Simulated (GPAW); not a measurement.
Cs2InAgCl6 (Fm-3m), treated twice.

```
Cs In Ag Cl
1.0
     0.00000    5.23450    5.23450
     5.23450    0.00000    5.23450
     5.23450    5.23450    0.00000
Cs In Ag Cl
2 1 1 6
Cartesian
  2.6173 2.6172 2.6173
  7.8518 7.8517 7.8518
  0.0000 0.0000 0.0000
  5.2345 5.2345 5.2345
  2.5104 5.2345 5.2345
  5.2345 2.5104 5.2345
  7.9586 5.2345 5.2345
  5.2345 7.9586 5.2345
  5.2345 5.2345 2.5104
  5.2345 5.2345 7.9586
```

The cell and positions come from the Crystallography Open Database and are kept as given unless a step says otherwise. Spin-orbit coupling is left out unless a run names it.

The first (GPAW, G0W0 on LDA, PAW, 2×2×2 mesh, 448 bands, screening to 78 eV, Godby-Needs plasmon pole) moved the gap on the mesh from 0.89 eV to 2.69 eV.

Q: What gap does the second give (GPAW, one-shot HSE06 on LDA, PAW, 2×2×2 mesh, static)?

2.66 eV, that is −0.02 eV from the first. A hybrid holds a fixed share of exchange, and no screening is computed.

The 2×2×2 mesh is coarse for this cell, which bears on the long-range parts of exchange and screening.

Measured cost of this study's runs, whether or not they are used above (GPAW, Cs2InAgCl6, 10 atoms, cutoff 450 eV), on shared hosts:

| run | level | k-mesh | bands | screening cutoff | frequencies | hardware | wall time |
| --- | --- | --- | --- | --- | --- | --- | --- |
| SCF | LDA | 4×4×4 | – | – | – | 4 MPI ranks of Intel Xeon Platinum 8559C (Emerald Rapids) | 48 s |
| states at fixed density | LDA | 2×2×2 | 975 | – | – | 3 MPI ranks of Intel Xeon Platinum 8559C (Emerald Rapids) | 2.6 min |
| G0W0 | LDA | 2×2×2 | 448 | 78 eV | plasmon pole | 4 MPI ranks of Intel Xeon Platinum 8559C (Emerald Rapids) | 92 s |
| hybrid levels | HSE06 on LDA | 2×2×2 | – | – | – | 4 MPI ranks of Intel Xeon Platinum 8559C (Emerald Rapids) | 5.1 s |

Each time is that of one step. Some steps read the files of earlier runs, which need not all be listed here.

[Paths, hosts, dates, memory and timing lines, banners, echoed tables and standing remarks are left out of the program output.]

[Logs are printed without paths, hosts, clocks, repeated set-up lines and the standing remarks that a program may print on its own settings, such as how far it seeks lower states.]

[Runs of the session that timed out or met a known fault of the program may be left out.]

[Hosts, paths, dates, database ids (printed as entryN), source tags and the programs' standing remarks are cut or masked in the printed files.]
